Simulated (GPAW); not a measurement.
# The G₀W₀ band gap of ordered ammonium bromide from the self-energy at its band edges

Ammonium bromide in space group P-43m is the low-temperature, orientationally ordered form of the salt: a caesium-chloride-type cube with every ammonium ion turned the same way. Anyone modelling its ultraviolet transparency or its band alignment with another insulator needs the energy to add an electron and to remove one, and the gap of the local-density approximation (LDA) is a poor substitute. The G₀W₀ method corrects it, at a cost that depends strongly on how the frequency dependence of the screening is treated. We follow the correction at the two band edges and ask whether a single-pole model of the screening is good enough for this crystal.

## From the quasiparticle equation to a gap

An added electron or hole obeys a Schrödinger-like equation in which the self-energy Σ, non-local and energy-dependent, stands where Kohn-Sham theory has the local potential V_xc:

(T + V_ext + V_H) ψ + Σ(E) ψ = E ψ

The first approximation is to treat Σ − V_xc as a perturbation, to first order, with the Kohn-Sham orbitals kept unchanged. For a state with Kohn-Sham level ε,

E = ε + ⟨Σ(E) − V_xc⟩

The second is to build Σ once, from the LDA orbitals, levels and screening. This is the meaning of the subscripts in G₀W₀.

The unknown E still stands on both sides. The third approximation expands Σ to first order about ε, with slope Σ′ = d⟨Σ⟩/dE taken there:

E = ε + ZΔ, Δ = ⟨Σ(ε) − V_xc⟩, Z = 1/(1 − Σ′)

The self-energy splits into bare exchange and correlation, Σ = Σ^x + Σ^c. Exchange doesn't depend on energy. If the screening has excitations of energy ω_s, correlation has the form

Σ^c(E) = ∑ₛ [ ∑(occupied i) |M_is|²/(E − ε_i + ω_s) + ∑(empty j) |M_js|²/(E − ε_j − ω_s) ]

where the M are coupling matrix elements. Each term falls as E rises, so between the poles Σ′ is negative and 0 < Z < 1. Near the gap the occupied terms are positive and the empty ones negative. The former usually win at the valence edge and the latter at the conduction edge, so correlation pushes the edges together.

The fourth approximation concerns ω_s. In the Godby-Needs plasmon-pole model, each element of the screening has one pole, fitted at zero frequency and at one imaginary frequency.

Subtracting the valence edge v from the conduction edge c gives

E_g^GW = E_g^KS + δE_g, δE_g = Z_c Δ_c − Z_v Δ_v

A change in the zero of the potential moves both levels equally and drops out. If the correction varies little with wave vector, δE_g found on a coarse mesh can also be added to the Kohn-Sham gap of a dense band path, as a rigid "scissors" shift.

## The two edges of ammonium bromide

The crystal structure used here goes back to an entry of the Crystallography Open Database.

| quantity | symbol | value | unit | origin |
| --- | --- | --- | --- | --- |
| origin of the cell | cell | measured (diffraction) | – | structure |
| k-point mesh of the calculation | k | 4×4×4 | – | setting of the run |
| bands in the sums | N_b | 191 | – | setting of the run |
| cutoff of the screening | E^χ | 120 | eV | setting of the run |
| frequency treatment | ω | Godby-Needs plasmon pole | – | setting of the run |
| k-point of the valence-band top (fractional) | k_v | (0.5, 0.5, 0) | – | computed [1] |
| Kohn-Sham level, valence-band top | ε_v | 0.152 | eV | computed [1] |
| exchange self-energy, valence-band top | Σ^x_v | −19.629 | eV | computed [1] |
| correlation self-energy at the Kohn-Sham level, valence-band top | Σ^c_v | 1.817 | eV | computed [1] |
| exchange-correlation potential, valence-band top | V^xc_v | −16.186 | eV | computed [1] |
| renormalisation factor, valence-band top | Z_v | 0.816 | – | computed [1] |
| k-point of the conduction-band bottom (fractional) | k_c | (0, 0, 0) | – | computed [1] |
| Kohn-Sham level, conduction-band bottom | ε_c | 4.089 | eV | computed [1] |
| exchange self-energy, conduction-band bottom | Σ^x_c | −6.463 | eV | computed [1] |
| correlation self-energy at the Kohn-Sham level, conduction-band bottom | Σ^c_c | −3.286 | eV | computed [1] |
| exchange-correlation potential, conduction-band bottom | V^xc_c | −11.082 | eV | computed [1] |
| renormalisation factor, conduction-band bottom | Z_c | 0.851 | – | computed [1] |
| gap on the mesh from a smaller basis (67 bands, screening cutoff 60 eV), to show the drift | E_g^small | 6.171 | eV | computed [1] |

[1] Computed: GPAW 26.7.0, G0W0 on LDA, plane waves, PAW.

The gap is indirect on this mesh: the valence top lies at the zone-edge point M and the conduction bottom at Γ. Spin-orbit coupling is left out here; including it in the LDA bands moves the valence top to Γ and lowers the gap by about 0.09 eV. Without it, the Kohn-Sham gap is

E_g^KS = ε_c − ε_v = 4.089 − 0.152 = 3.937 eV

The unrenormalised corrections follow from Δ = Σ^x + Σ^c − V^xc:

Δ_v = −19.629 + 1.817 + 16.186 = −1.626 eV

Δ_c = −6.463 − 3.286 + 11.082 = 1.333 eV

The valence edge moves down and the conduction edge up. With the renormalisation factors, the gap opens by

δE_g = 0.851 × 1.333 − 0.816 × (−1.626) = 2.461 eV

and the quasiparticle gap is

E_g^GW = 3.937 + 2.461 = 6.398 eV

## What exchange, screening and Z each do

With bare exchange alone, Z is exactly one and the gap would be

E_g^x = 3.937 + (−6.463 + 11.082) − (−19.629 + 16.186) = 12.00 eV

The share of that opening which survives in the final result is

f = 2.461/(12.00 − 3.937) = 0.305

Correlation and renormalisation thus take back about seven tenths of what exchange opens. This share isn't an inverse dielectric constant, since the opening is counted from an LDA gap that already contains V_xc.

The slope at the valence edge is

Σ′_v = 1 − 1/0.816 = −0.225

which has the sign required by the pole formula. Ignoring the slope at both edges would give

E_g^(Z=1) = 3.937 + 1.333 + 1.626 = 6.896 eV

so the energy dependence of Σ lowers the gap by about 0.5 eV.

| step | symbol | value | unit |
| --- | --- | --- | --- |
| Kohn-Sham gap on the mesh | E_g^KS | 3.937 | eV |
| unrenormalised correction, valence | Δ_v | −1.626 | eV |
| unrenormalised correction, conduction | Δ_c | 1.333 | eV |
| opening of the gap | δE_g | 2.461 | eV |
| quasiparticle gap on the mesh | E_g^GW | 6.398 | eV |
| gap with bare exchange alone | E_g^x | 12.00 | eV |
| share of the exchange opening that survives | f | 0.305 | – |
| slope of the self-energy at the valence edge | Σ'_v | −0.225 | – |
| gap with Z set to one | E_g^Z=1 | 6.896 | eV |

## Against the full frequency dependence

| quantity | by hand | reference | unit | hand value less reference |
| --- | --- | --- | --- | --- |
| gap on the mesh, against the same calculation with full frequency dependence | 6.398 | 6.389 (a) | eV | +0.0090 |

(a) Full calculation, as in [1].

The reference is another calculation, G₀W₀ on LDA with the frequency dependence of the screening kept in full. The plasmon-pole gap lies 0.009 eV above it. The pole formula makes a small difference plausible: both edges lie well away from the poles of Σ^c, where the detailed distribution of ω_s is largely averaged out. Part of the closeness is a cancellation, though. In the full-frequency calculation the correlation self-energies at the Kohn-Sham levels differ by a few hundredths of an eV, in the sense that widens the gap, while slightly smaller Z factors narrow it again.

For this crystal, then, the single pole is sufficient for the gap. The basis matters far more. Going from 67 bands and a 60 eV screening cutoff to 191 bands and 120 eV raised the gap by about 0.2 eV. Extrapolating the plasmon-pole calculation to the basis limit raises it by roughly another 0.1 eV. The k-point mesh matters much less: in the smaller basis, a denser mesh changes the gap by only about 0.02 eV. The atomic data sets, which weren't built for high empty states, leave a further doubt. Most of these errors are common to the two frequency treatments, so their close agreement says nothing about them.

Nor does it test the LDA starting point. Too small an LDA gap makes the screening too strong, and in wide-gap ionic solids G₀W₀ on LDA usually ends too low, often by several tenths of an eV or more. The third decimal of the gap serves to compare the two treatments, not to predict a measurement.

## Where the formula holds

**Temperature.** The formula describes a static, ordered lattice. Zero-point and thermal motion, likely to matter with such light hydrogen atoms, require electron-phonon corrections. On heating, the crystal leaves this phase, and the new ionic arrangement needs its own calculation.

**Size.** The result is for the bulk. In very thin films or small crystallites, confinement and the weaker screening of the surroundings change the gap, and the screening must be computed for that geometry.

**Doping.** The crystal is taken as an insulator without free carriers. Carriers would add screening at low frequency, which a single high-energy pole misses; a full-frequency treatment of the doped system then takes over.

**Coupling.** The linear step needs shifts that are small compared with the distance to the poles of Σ^c, and Z not far below one. Both hold here. Where Σ bends strongly, the equation for E must be solved without expansion; where the orbitals themselves are poor, self-consistent GW is needed, and in strongly correlated materials methods beyond GW.

**Optical excitation.** The gap refers to a separate electron and hole. Their attraction places the first strong absorption lower in energy, and the Bethe-Salpeter equation describes it.

Wall times in the study that this comes from, which may hold more runs than are used here (GPAW, LDA, H4BrN, 6 atoms, cutoff 600 eV), all on 4 MPI ranks of Arm Neoverse V1, shared host:

| run | k-mesh | bands | screening cutoff | frequencies | wall time |
| --- | --- | --- | --- | --- | --- |
| SCF | 6×6×6 | – | – | – | 6 s |
| bands | – | – | – | – | 8.4 s |
| states at fixed density | 4×4×4 | 421 | – | – | 35 s |
| G0W0 | 4×4×4 | 67 | 60 eV | plasmon pole | 20 s |
| G0W0 | 4×4×4 | 191 | 120 eV | plasmon pole | 64 s |
| G0W0 | 4×4×4 | – | 200 eV | plasmon pole | 9.8 min |
| G0W0 | 4×4×4 | 191 | 120 eV | full frequency | 2.1 min |
| states at fixed density | 6×6×6 | 77 | – | – | 26 s |
| G0W0 | 6×6×6 | 67 | 60 eV | plasmon pole | 78 s |

Each time is that of one step. Some steps read the files of earlier runs, which need not all be listed here.
